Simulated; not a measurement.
# Trilayer H-MoTe2: surface electronic structure

Wanted: the bands by layer, the work function or ionisation potential, and valence spectra of trilayer H-MoTe2.

From the literature, measured:
- Spin–orbit splitting, near Gamma, from A'-B' exciton separation: 262.9 meV (FTIR transmittance, Lorentz fit; 2 nm (3 layers) CVD film on quartz; 8 K; Separation of fitted exciton peaks assigned to Gamma, not a direct band splitting; model-dependent assignment; 2 nm CVD film). “Unusually large exciton binding energy in multilayered 2H-MoTe2”, 2022, pmc:8927107.

Method: DFT, PBEsol, plane-wave PAW, default files, scalar-relativistic, in the first sound run; inputs show where later runs differ.

### 1. Set-up

Symmetry: P6_3/mmc, No. 194, hexagonal system. Conventional cell: a = 3.518 Å, b = 3.518 Å, c = 13.974 Å, α = 90.00°, β = 90.00°, γ = 120.00°. Nearest to Te lie 3 Mo at 2.72 Å. Nearest to Mo lie 6 Te at 2.72 Å. Farther neighbours and most contacts between anions are not listed.

### 2. The crystal that the slab is cut from

The crystal itself, as given and without relaxation, is the reference for what the surface changes.

input.yaml reads:

```yaml
crystal:
  lattice:
    - [3.5182, 0.0, 0.0]
    - [-1.7591, 3.0468505756, 0.0]
    - [0.0, 0.0, 13.9736]
  atoms:
    - { symbol: Te, position: [0.6666666667, 0.3333333333, 0.379] }
    - { symbol: Te, position: [0.3333333333, 0.6666666667, 0.879] }
    - { symbol: Te, position: [0.6666666667, 0.3333333333, 0.121] }
    - { symbol: Te, position: [0.3333333333, 0.6666666667, 0.621] }
    - { symbol: Mo, position: [0.6666666667, 0.3333333333, 0.75] }
    - { symbol: Mo, position: [0.3333333333, 0.6666666667, 0.25] }
kpoints:
  mp_grid: { grid: [12, 12, 2] }
scf:
  occupations: { method: fermi_dirac, width: 0.02 }
  n_extra_bands: 12
hamiltonian:
  xc: pbesol
  pseudopotentials: { kind: paw }
output:
  forces: true
  stress: true
  efg: { contact_densities: true }
  dos:
    projected: true
    de: 0.05
    e_range: [-30, 12]
    nscf_kmesh: { grid: [12, 12, 4] }
```

Command:

```console
$ dft run input.yaml --threads 4 --pin off --max-ram 12288MiB --backend cpu --events-out ev --progress --plain --runs-dir out
```

Numbers of over 12 decimals in the logs are rounded to 6 here.

Output:

```text
scf.n_extra_bands = 12 over 46 filled bands (N_el = 92.0): the run solves 58 bands
Mo, Te: output.efg is read without spin–orbit coupling, which moves field gradients at and beside such atoms by some per cent and up to a factor of two; PAW files take it under magnetization.noncollinear and magnetization.spin_orbit
Engine: dft, aarch64-unknown-linux-gnu
Pseudopotentials: kind: paw
Pseudopotential: Te, paw, valence charge 16, recommended cutoff 420 eV (normal), Te.paw
Pseudopotential: Mo, paw, valence charge 14, recommended cutoff 420 eV (normal), Mo.paw
Functional definition: PBEsol
  exchange = pbesol_x
  correlation = pbesol_c
Crystal: 6 atoms, lattice volume = 149.789 Å³
Basis set: ecut = 420 eV, 2909 PW (Γ), exchange–correlation on 48×48×192 points (8 copies of the dense FFT grid, shifted against one another)
Bands: 58, of which v1, the nominal top of the filled ones, is band 46 counted from 1 (45 counted from 0)
Symmetry: 24 space group operations
Space group: P63/mmc (ITA 194), of the structure as read, at distance tolerance 5.3e-5 Å
k-points: 38 of 288
Non-local potential: Te, projectors of the file, l = 0: 2, l = 1: 2, l = 2: 2, l = 3: 2
Non-local potential: Mo, projectors of the file, l = 0: 3, l = 1: 2, l = 2: 2, l = 3: 1
PAW form: soft (Blöchl's): semilocal exchange-correlation on the pseudo side does not see the compensation charge
PAW frozen core: Te, regenerated for the run's functional, and the local potential with it (the file was generated under x = pbe(κ = 0.804, μ = 0.219515), c = pbe(β = 0.066725))
PAW frozen core: Mo, regenerated for the run's functional, and the local potential with it (the file was generated under x = pbe(κ = 0.804, μ = 0.219515), c = pbe(β = 0.066725))
PAW one-centre angular grid: Te, 590 points (default); XC on 64 Gauss nodes
PAW one-centre angular grid: Mo, 590 points (default); XC on 64 Gauss nodes
Initial density: superposition of atomic densities (neutral atoms: chi_scale 0, normalization atom), corrected by the library's trained network
Initial wavefunctions: pseudopotential atomic-orbital guess
Functional: x = pbesol(κ = 0.804, μ = 0.123457), c = pbesol(β = 0.046)
SCF iter   1: F=—  HF=-37402.707158 eV  |F-HF|=—  |Δ(HF+E_count)|=         —  Δρ=5.54e-3  dr2=4.11e-2  ethr=1.77e-3  ⟨swp⟩=7.4  Hψ=8672  notcnv=0  defer=3
preconditioner: auto → Resta (q_TF=auto, 2.515 Å⁻¹)  ε∞=6.0  [insulator: Δε(μ)=0.739 eV  Ē_g=8.130 eV  σ=0.020 eV  W_gap=1.00  n_scr=52 (ndim 8)  ℏωp=18.2 eV  f_vac=0.021  D(μ)=0.00/eV (n_scr^D=0)  ε∞_Penn≈6.0]
SCF iter   2: F=—  HF=-37402.707953 eV  |F-HF|=—  |Δ(HF+E_count)|=   7.95e-4  Δρ=2.99e-3  dr2=1.41e-2  ethr=4.47e-5  ⟨swp⟩=2.9  Hψ=3628  notcnv=0  defer=180
SCF iter   3: F=—  HF=-37402.707998 eV  |F-HF|=—  |Δ(HF+E_count)|=   4.57e-5  Δρ=1.80e-3  dr2=2.23e-3  ethr=1.54e-5  ⟨swp⟩=2.0  Hψ=2550  notcnv=0  defer=180
SCF iter   4: F=—  HF=-37402.708941 eV  |F-HF|=—  |Δ(HF+E_count)|=   9.42e-4  Δρ=6.21e-4  dr2=2.95e-4  ethr=2.42e-6  ⟨swp⟩=2.0  Hψ=2311  notcnv=0  defer=180
SCF iter   5: F=—  HF=-37402.709123 eV  |F-HF|=—  |Δ(HF+E_count)|=   1.83e-4  Δρ=1.08e-4  dr2=2.65e-5  ethr=3.21e-7  ⟨swp⟩=2.0  Hψ=2630  notcnv=0  defer=180
SCF iter   6: F=—  HF=-37402.709159 eV  |F-HF|=—  |Δ(HF+E_count)|=   3.50e-5  Δρ=1.91e-5  dr2=8.27e-7  ethr=2.88e-8  ⟨swp⟩=2.0  Hψ=2661  notcnv=0  defer=180
SCF iter   7: F=-37402.709159 eV  HF=-37402.709159 eV  |F-HF|=1.75e-10  |Δ(HF+E_count)|=   5.52e-7  Δρ=5.50e-6  dr2=6.13e-8  ethr=1.09e-10  ⟨swp⟩=11.2  Hψ=9711  notcnv=0
SCF 1 converged in 7 iterations: F = -37402.709159 eV  dr2 = 6.13e-8
  greatest PAW one-centre occupation: 0.999 electrons in one spin orbital (limit 2), on the Mo atom at site 5 (counted from 0), in its partial waves of l = 0
NSCF: frozen V_eff on 57 k-points
SCF converged after 7 iterations
Free energy (F): -37402.709159 eV
Harris-Foulkes:  -37402.709159 eV  (|F-HF|=1.75e-10)
Internal energy: -37402.709159 eV  (E = F + TS)
E sigma→0 (E₀):  -37402.709159 eV
Fermi energy:    12.677176 eV
--- Per-component energies (eV) ---
  E_band       = -1153.625654
  E_kinetic    = 1610.298353
  E_local      = -7406.083369  (includes V_loc(G=0)·N_el)
  E_nonlocal   = -939.294880
  E_hartree    = 4135.933687
  E_xc         = -860.270074
  E_vxc        = -876.312953  (∫ρ·V_xc dr)
  E_paw        = -24628.588510  (= ΣΔE_a)
  E_vpaw       = -1814.095871  (= ΣTr[D̂ρ^β])
  E_aug_tail   = -0.000611  (compensation charges beyond the density's cutoff)
  E_ewald      = -9316.621616
  E_core_change = 1.917859  (= ΣΔE_core)
  E_smearing   = -0.000000  (= −TS)
  E_closure    = -0.000000  (closes the sum)
  Σ components = -37402.709159   (vs F -37402.709159, Δ=0.00e0)
--- Forces (eV/Å), atoms counted from 1 ---
  atom   1  Te     0.00000000    -0.00000000    -0.09024051
  atom   2  Te     0.00000000     0.00000000    -0.09024051
  atom   3  Te     0.00000000    -0.00000000     0.09024051
  atom   4  Te     0.00000000     0.00000000     0.09024051
  atom   5  Mo     0.00000000    -0.00000000     0.00000000
  atom   6  Mo     0.00000000     0.00000000     0.00000000
  max |Σ_I F_I| component: 1.39e-17 eV/Å
--- Stress (GPa, compression-positive) ---
       -1.312073      -0.000000       0.000000
        0.000000      -1.312073       0.000000
        0.000000       0.000000      -0.688067
  P = ⅓ Tr σ = -1.1041 GPa (-11.041 kbar)
--- PAW observables at the nuclei: V_zz in 10²¹ V/m², potentials from the cell's mean, atoms counted from 1 ---
  atom   1  Te V_zz =   -18.340070   η = 0.0000   by run symmetry: allowed
            electrostatic potential = -8651.624163 V   contact ρ = 1466660.053326 e/Å³
  atom   2  Te V_zz =   -18.340070   η = 0.0000   by run symmetry: allowed
            electrostatic potential = -8651.624163 V   contact ρ = 1466660.053326 e/Å³
  atom   3  Te V_zz =   -18.340070   η = 0.0000   by run symmetry: allowed
            electrostatic potential = -8651.624163 V   contact ρ = 1466660.053326 e/Å³
  atom   4  Te V_zz =   -18.340070   η = 0.0000   by run symmetry: allowed
            electrostatic potential = -8651.624163 V   contact ρ = 1466660.053326 e/Å³
  atom   5  Mo V_zz =    -6.729788   η = 0.0000   by run symmetry: allowed
            electrostatic potential = -6354.151710 V   contact ρ = 594293.245967 e/Å³
  atom   6  Mo V_zz =    -6.729788   η = 0.0000   by run symmetry: allowed
            electrostatic potential = -6354.151710 V   contact ρ = 594293.245967 e/Å³
--- Band table (eV; the first three rows and the last of 38) ---
  k-point 0: bands = [... 42 lower, 11.3157, 11.3157, 12.0139, 12.3317, 15.2348, 15.2348, 15.3670, 15.3670, ... 8 higher]
  k-point 1: bands = [... 42 lower, 11.2981, 11.2981, 12.2516, 12.2516, 15.2723, 15.2723, 15.2723, 15.2723, ... 8 higher]
  k-point 2: bands = [... 42 lower, 11.2921, 11.2926, 12.2061, 12.2307, 14.8684, 14.9751, 15.0150, 15.1395, ... 8 higher]
  k-point 37: bands = [... 42 lower, 10.3427, 10.3427, 12.1076, 12.1076, 13.3011, 13.3011, 13.9386, 13.9386, ... 8 higher]
```

Wall time 11 s (4 threads of Arm Neoverse V1, shared host); peak memory 0.67 GiB; 43 s of CPU time.

This step gave:

```yaml
free_energy: -37402.7092 eV
fermi_energy: 12.68 eV
symmetry_operations: 24
pressure: -1.104 GPa
gap_on_the_k_mesh: 0.7370 eV
zero_of_energy: valence-band maximum
share_of_occupied_states_in_no_projected_shell: 0.011 of the occupied states in the window
```

This run's widths, added to any smearing of the DOS itself: Gaussian 0.6 eV, Lorentzian 0.2 eV plus 0.03 an eV of depth. The intensity by binding energy, zero at the valence-band maximum; values in % of the maximum within 13 eV:

| binding energy (eV) | 21.2 eV | 60 eV | 1486.7 eV | 5414.7 eV | 9251.7 eV |
| --- | --- | --- | --- | --- | --- |
| -1.0 | 2.41 | 2.50 | 2.46 | 1.56 | 1.12 |
| -0.5 | 5.37 | 5.65 | 5.29 | 3.19 | 2.24 |
| 0.0 | 26.3 | 28.3 | 25.1 | 14.1 | 9.61 |
| 0.5 | 73.7 | 80.1 | 69.0 | 37.4 | 25.1 |
| 1.0 | 85.4 | 90.1 | 81.7 | 46.6 | 31.7 |
| 1.5 | 99.8 | 99.8 | 99.5 | 62.4 | 43.4 |
| 2.0 | 85.2 | 84.4 | 86.3 | 55.7 | 39.1 |
| 2.5 | 75.3 | 73.8 | 76.9 | 50.4 | 35.6 |
| 3.0 | 67.5 | 62.1 | 73.4 | 53.3 | 38.8 |
| 3.5 | 61.2 | 53.2 | 69.9 | 54.5 | 40.4 |
| 4.0 | 46.3 | 38.6 | 53.5 | 42.6 | 31.6 |
| 4.5 | 52.0 | 41.3 | 59.5 | 47.6 | 34.8 |
| 5.0 | 48.6 | 37.2 | 56.7 | 46.4 | 34.0 |
| 5.5 | 23.7 | 17.6 | 28.6 | 24.3 | 18.1 |
| 6.0 | 7.85 | 6.04 | 9.77 | 8.47 | 6.42 |
| 6.5 | 2.95 | 2.57 | 3.94 | 3.53 | 2.81 |
| 7.0 | 1.74 | 1.74 | 2.66 | 2.55 | 2.15 |
| 7.5 | 1.25 | 1.45 | 2.30 | 2.40 | 2.13 |
| 8.0 | 1.00 | 1.41 | 2.34 | 2.65 | 2.45 |
| 8.5 | 0.892 | 1.59 | 2.78 | 3.38 | 3.23 |
| 9.0 | 0.928 | 2.15 | 3.94 | 5.06 | 4.94 |
| 9.5 | 1.30 | 3.87 | 7.29 | 9.69 | 9.60 |
| 10.0 | 3.27 | 11.2 | 21.2 | 28.6 | 28.5 |
| 10.5 | 8.12 | 29.9 | 57.7 | 78.8 | 78.7 |
| 11.0 | 7.74 | 34.9 | 71.1 | 98.3 | 98.3 |
| 11.5 | - | 24.5 | 52.8 | 74.1 | 74.0 |
| 12.0 | - | 14.7 | 33.0 | 46.8 | 46.8 |
| 12.5 | - | 8.37 | 19.0 | 27.0 | 27.0 |
| 13.0 | - | 4.24 | 9.50 | 13.5 | 13.5 |
| 13.5 | - | 1.91 | 4.12 | 5.76 | 5.73 |
| 14.0 | - | 1.09 | 2.27 | 3.10 | 3.07 |
| 14.5 | - | - | - | - | - |

Recipe: projected DOS times atomic cross section and asymmetry factor (linear light, 30° from the polarisation), occupied states only, Fermi edge at 77 K, a Lorentzian width of 0.2 eV growing by 0.03 eV per eV of binding energy, and a resolution of 0.6 eV. Curves are cut 10 eV under the photon energy, above any shell that the free atom's threshold puts out of reach, or at the lower edge of the window: 11.2 eV at 21.2 eV, 14.5 eV at 60 eV, 14.5 eV at 1486.7 eV, 14.5 eV at 5414.7 eV and 14.5 eV at 9251.7 eV. Matrix elements of the solid and inelastic losses aren't modelled, nor non-dipole terms, which matter above 3 keV.

How the area divides among the shells (%):

| shell | 21.2 eV | 60 eV | 1486.7 eV | 5414.7 eV | 9251.7 eV |
| --- | --- | --- | --- | --- | --- |
| Te 5s | 0.2 | 13.0 | 26.3 | 45.1 | 54.8 |
| Te 5p | 42.1 | 13.0 | 40.5 | 46.1 | 40.1 |
| Mo 5s | 0.0 | 0.8 | 1.1 | 1.7 | 1.9 |
| Mo 4d | 57.6 | 72.6 | 31.7 | 7.0 | 3.0 |

Cross sections used, in Mb an electron:

| shell | 21.2 eV | 60 eV | 1486.7 eV | 5414.7 eV | 9251.7 eV |
| --- | --- | --- | --- | --- | --- |
| Te 5s | 0.034 | 0.061 | 8.4e-4 | 7.4e-5 | 2.5e-5 |
| Te 5p | 1.4 | 0.050 | 6.2e-4 | 3.9e-5 | 9.8e-6 |
| Mo 5s | 0.022 | 0.023 | 2.2e-4 | 1.8e-5 | 5.6e-6 |
| Mo 4d | 5.0 | 0.24 | 8.4e-4 | 1.1e-5 | 1.5e-6 |

### 3. Relaxing the atoms

System of this step: Te2Mo. The cell holds 9 atoms: 6 Te and 3 Mo. Cell: a = 3.518 Å, b = 3.518 Å, c = 32.579 Å, α = 90.0°, β = 90.0°, γ = 120.0°. It derives from Te2Mo. How the cell was made: sheets cut from a layered crystal; 3 sheets. Regions: L1, 1 atom (1 Te); L2, 1 atom (1 Mo); L3, 1 atom (1 Te); mid, 1 atom (1 Mo); rest, 5 atoms (4 Te and 1 Mo). Vacuum lies along c.

Levels and vacuum steps follow bond lengths, so the atoms are relaxed first. A dispersion term is on, which sets the spacing of the sheets.

input.yaml reads:

```yaml
crystal:
  lattice:
    - [3.5182, 0.0, 0.0]
    - [-1.7591, 3.046850576, 0.0]
    - [0.0, 0.0, 32.5787888]
  atoms:
    - { symbol: Te, position: [0.666666667, 0.333333333, 0.769788863] }
    - { symbol: Mo, position: [0.333333333, 0.666666667, 0.714458556] }
    - { symbol: Te, position: [0.666666667, 0.333333333, 0.659128249] }
    - { symbol: Te, position: [0.333333333, 0.666666667, 0.555330307] }
    - { symbol: Mo, position: [0.666666667, 0.333333333, 0.5] }
    - { symbol: Te, position: [0.333333333, 0.666666667, 0.444669693] }
    - { symbol: Te, position: [0.666666667, 0.333333333, 0.340871751] }
    - { symbol: Mo, position: [0.333333333, 0.666666667, 0.285541444] }
    - { symbol: Te, position: [0.666666667, 0.333333333, 0.230211137] }
kpoints:
  mp_grid: { grid: [6, 6, 1] }
scf:
  occupations: { method: fermi_dirac, width: 0.02 }
  n_extra_bands: 9
hamiltonian:
  xc: pbesol
  pseudopotentials: { kind: paw }
  dispersion: d3bj
output:
  forces: true
  write_potential: true
  volumetric_format: []
relax:
  f_tol: 0.03
  max_steps: 45
```

Output:

```text
[...]
Crystal: 9 atoms, lattice volume = 349.226 Å³
Basis set: ecut = 420 eV, 6787 PW (Γ), exchange–correlation on 48×48×450 points (8 copies of the dense FFT grid, shifted against one another)
Bands: 78, of which v1, the nominal top of the filled ones, is band 69 counted from 1 (68 counted from 0)
Symmetry: 12 space group operations
[...]
k-points: 7 of 36 (time reversal used)
[...]
SCF iter   1: F=—  HF=-56108.082825 eV  |F-HF|=—  |Δ(HF+E_count)|=         —  Δρ=4.50e-3  dr2=1.21e-1  ethr=1.77e-3  ⟨swp⟩=9.0  Hψ=2245  notcnv=0
[...]
SCF iter   8: F=-56108.080053 eV  HF=-56108.080055 eV  |F-HF|=2.20e-6  |Δ(HF+E_count)|=   1.42e-6  Δρ=2.06e-5  dr2=5.46e-6  ethr=1.63e-8  ⟨swp⟩=11.6  Hψ=4311  notcnv=0
SCF 1 converged in 8 iterations: F = -56108.080053 eV  dr2 = 5.46e-6
  Residual-converged pass: ⟨swp⟩=1.3  Hψ=576  notcnv=0  max |occ|·‖R‖ = 7.0e-9 eV (tolerance 1.0e-8 eV)  dr2=5.46e-6  dr2_onsite=7.21e-8  max |Δocc| = 5.7e-20
[...]
relax step   1: F+E_penalty+E_count = -56108.08005303 eV  Δ(F+E_penalty+E_count) = +0.000e0 eV  max|allowed force component| = 2.478e-1 eV/Å  Δτ_max = 0.0000 Å  (8 SCF iters, dr2 threshold 2.25e-5 eV, accepted)
[...]
iter 1 solved again at ethr=1.77e-4 eV; its pass at ethr=3.10e-3 eV (dr2=2.45e-1 eV) is discarded
[...]
SCF iter   9: F=-56108.130402 eV  HF=-56108.130402 eV  |F-HF|=1.16e-7  |Δ(HF+E_count)|=   1.06e-6  Δρ=9.13e-6  dr2=7.94e-7  ethr=2.78e-9  ⟨swp⟩=11.9  Hψ=4059  notcnv=0
SCF 2 converged in 9 iterations: F = -56108.130402 eV  dr2 = 7.94e-7
[...]
relax step   2: F+E_penalty+E_count = -56108.13040195 eV  Δ(F+E_penalty+E_count) = -5.035e-2 eV  max|allowed force component| = 3.428e-1 eV/Å  Δτ_max = 0.1904 Å  (9 SCF iters, dr2 threshold 3.84e-6 eV, accepted)
SCF iter   1: F=—  HF=-56108.275666 eV  |F-HF|=—  |Δ(HF+E_count)|=         —  Δρ=1.05e-2  dr2=3.54e-1  ethr=2.22e-3  ⟨swp⟩=6.0  Hψ=1422  notcnv=0
[...]
SCF iter   9: F=-56108.190870 eV  HF=-56108.190870 eV  |F-HF|=7.27e-8  |Δ(HF+E_count)|=   1.24e-6  Δρ=7.03e-6  dr2=9.62e-7  ethr=5.32e-9  ⟨swp⟩=11.1  Hψ=4064  notcnv=0
SCF 3 converged in 9 iterations: F = -56108.190870 eV  dr2 = 9.62e-7
relax step   3: F+E_penalty+E_count = -56108.19087015 eV  Δ(F+E_penalty+E_count) = -6.047e-2 eV  max|allowed force component| = 1.081e-1 eV/Å  Δτ_max = 0.1943 Å  (9 SCF iters, dr2 threshold 7.34e-6 eV, accepted)
[...]
relax step   4: F+E_penalty+E_count = -56108.19743305 eV  Δ(F+E_penalty+E_count) = -6.563e-3 eV  max|allowed force component| = 2.708e-2 eV/Å  Δτ_max = 0.0749 Å  (9 SCF iters, dr2 threshold 1.16e-6 eV, accepted)
[...]
SCF iter   4: F=-56108.197433 eV  HF=-56108.197433 eV  |F-HF|=2.24e-8  |Δ(HF+E_count)|=   4.57e-8  Δρ=1.09e-6  dr2=2.63e-8  ethr=7.25e-11  ⟨swp⟩=10.0  Hψ=3358  notcnv=0
SCF 5 converged in 4 iterations: F = -56108.197433 eV  dr2 = 2.63e-8
relax step   5: F+E_penalty+E_count = -56108.19743319 eV  Δ(F+E_penalty+E_count) = -1.415e-7 eV  max|allowed force component| = 2.707e-2 eV/Å  Δτ_max = 0.0000 Å  (4 SCF iters, accepted)
NSCF: frozen V_eff on 7 k-points
the band table was solved once a step of the walk had ended and its energy, with any forces and stress, was formed, with the checks that follow a solve (2447 applications of the Hamiltonian). They found nothing against the state; the energy, forces and stress were not computed again (output.eigenvalues in the input reference)
WARN: The output density's exchange-correlation potential varies sharply where the density is thin. Do not read a vacuum level from v_tot or v_xc, or from such a field of the output density. On a cell that repeats whose density bears no net charge and no dipole along the vacuum's axis use v_es (v_loc + v_h of the components); under efield.dipole_correction with no amplitude use v_es + v_field, which holds any externa [...]
SCF converged after 4 iterations
Free energy (F): -56108.197433 eV
[...]
Internal energy: -56108.197433 eV  (E = F + TS)
E sigma→0 (E₀):  -56108.197433 eV
Entropy (-TS):   -0.000000 eV (-0.000 meV/atom)
Fermi energy:    6.837228 eV
[...]
--- Forces (eV/Å), atoms counted from 1 ---
  atom   1  Te     0.00000000    -0.00000000     0.01349968
  atom   2  Mo     0.00000000     0.00000000    -0.00377677
  atom   3  Te    -0.00000000    -0.00000000    -0.01861622
  atom   4  Te    -0.00000000     0.00000000     0.02707270
  atom   5  Mo     0.00000000    -0.00000000    -0.00000000
  atom   6  Te     0.00000000     0.00000000    -0.02707270
  atom   7  Te    -0.00000000    -0.00000000     0.01861622
  atom   8  Mo     0.00000000     0.00000000     0.00377677
  atom   9  Te    -0.00000000    -0.00000000    -0.01349968
  max |Σ_I F_I| component: 2.31e-17 eV/Å
--- Band table (eV; the first three rows and the last of 7) ---
  k-point 0: bands = [... 65 lower, 5.2209, 5.4067, 6.5568, 6.6137, 9.0532, 9.0532, 9.1193, 9.1193, ... 5 higher]
  k-point 1: bands = [... 65 lower, 5.4140, 5.4301, 5.8865, 6.0687, 8.1249, 8.1946, 8.3027, 8.3431, ... 5 higher]
  k-point 2: bands = [... 65 lower, 5.1634, 5.2206, 5.3479, 5.4233, 7.4451, 7.6516, 7.6657, 7.8201, ... 5 higher]
  k-point 6: bands = [... 65 lower, 4.4937, 5.8538, 5.9920, 6.1366, 7.1565, 7.1666, 7.1721, 7.4016, ... 5 higher]
--- Relaxed structure (5 steps of the walk, 5 accepted, 0 SCFs on fresh bases) ---
  F+E_penalty+E_count = -56108.19743319 eV   max|allowed force component| = 2.707e-2 eV/Å
  atoms:
    - { symbol: Te, position: [0.666667, 0.333333, 0.757158] }
    - { symbol: Mo, position: [0.333333, 0.666667, 0.702439] }
    - { symbol: Te, position: [0.666667, 0.333333, 0.647591] }
    - { symbol: Te, position: [0.333333, 0.666667, 0.554693] }
    - { symbol: Mo, position: [0.666667, 0.333333, 0.500000] }
    - { symbol: Te, position: [0.333333, 0.666667, 0.445307] }
    - { symbol: Te, position: [0.666667, 0.333333, 0.352409] }
    - { symbol: Mo, position: [0.333333, 0.666667, 0.297561] }
    - { symbol: Te, position: [0.666667, 0.333333, 0.242842] }
```

The job ended after 27 s (4 threads; peak memory 0.91 GiB).

The steps of the relaxation:

| step | energy less that of the first step (eV) | largest force component (eV/Å) |
| --- | --- | --- |
| 1 | 0.0000 | 0.2478 |
| 2 | -0.0503 | 0.3428 |
| 3 | -0.1108 | 0.1081 |
| 4 | -0.1174 | 0.0271 |
| 5 | -0.1174 | 0.0271 |

The run keeps the 12 symmetry operations that it works with, so distortions that break them were not tested.

The atoms that moved most (Å):

| atom | dx | dy | dz | length |
| --- | --- | --- | --- | --- |
| Te9 | 0.000 | 0.000 | 0.411 | 0.411 |
| Te1 | 0.000 | 0.000 | -0.411 | 0.411 |
| Mo8 | 0.000 | 0.000 | 0.392 | 0.392 |
| Mo2 | 0.000 | 0.000 | -0.392 | 0.392 |
| Te7 | 0.000 | 0.000 | 0.376 | 0.376 |
| Te3 | 0.000 | 0.000 | -0.376 | 0.376 |
| Te6 | 0.000 | 0.000 | 0.021 | 0.021 |
| Te4 | 0.000 | 0.000 | -0.021 | 0.021 |

A gap read on the k-mesh alone can miss the band edges.

Numbers from this step:

```
free energy                                                         : -56108.1974 eV
Fermi energy                                                        : 6.837 eV
symmetry operations                                                 : 12
gap on the k-mesh                                                   : 0.4824 eV
ionisation potential, upper face                                    : 4.413 eV
upper vacuum level less the lowest empty level (Kohn–Sham affinity) : 3.931 eV
ionisation potential, lower face                                    : 4.413 eV
```

The relaxation ends 13 meV an atom lower, with a largest force component of 0.027 eV/Å.

(Part 1 of 3 ends here.)

[Logs are printed without paths, hosts, clocks, repeated set-up lines and the standing remarks that a program may print on its own settings, such as how far it seeks lower states.]

[Hosts, paths, dates, database ids (printed as entryN), source tags and the programs' standing remarks are cut or masked in the printed files.]

[Maps of the electrostatic potential energy from the program leave out the sawtooth potential of an applied field or a dipole correction, so their vacuum need not be flat; work functions include it.]
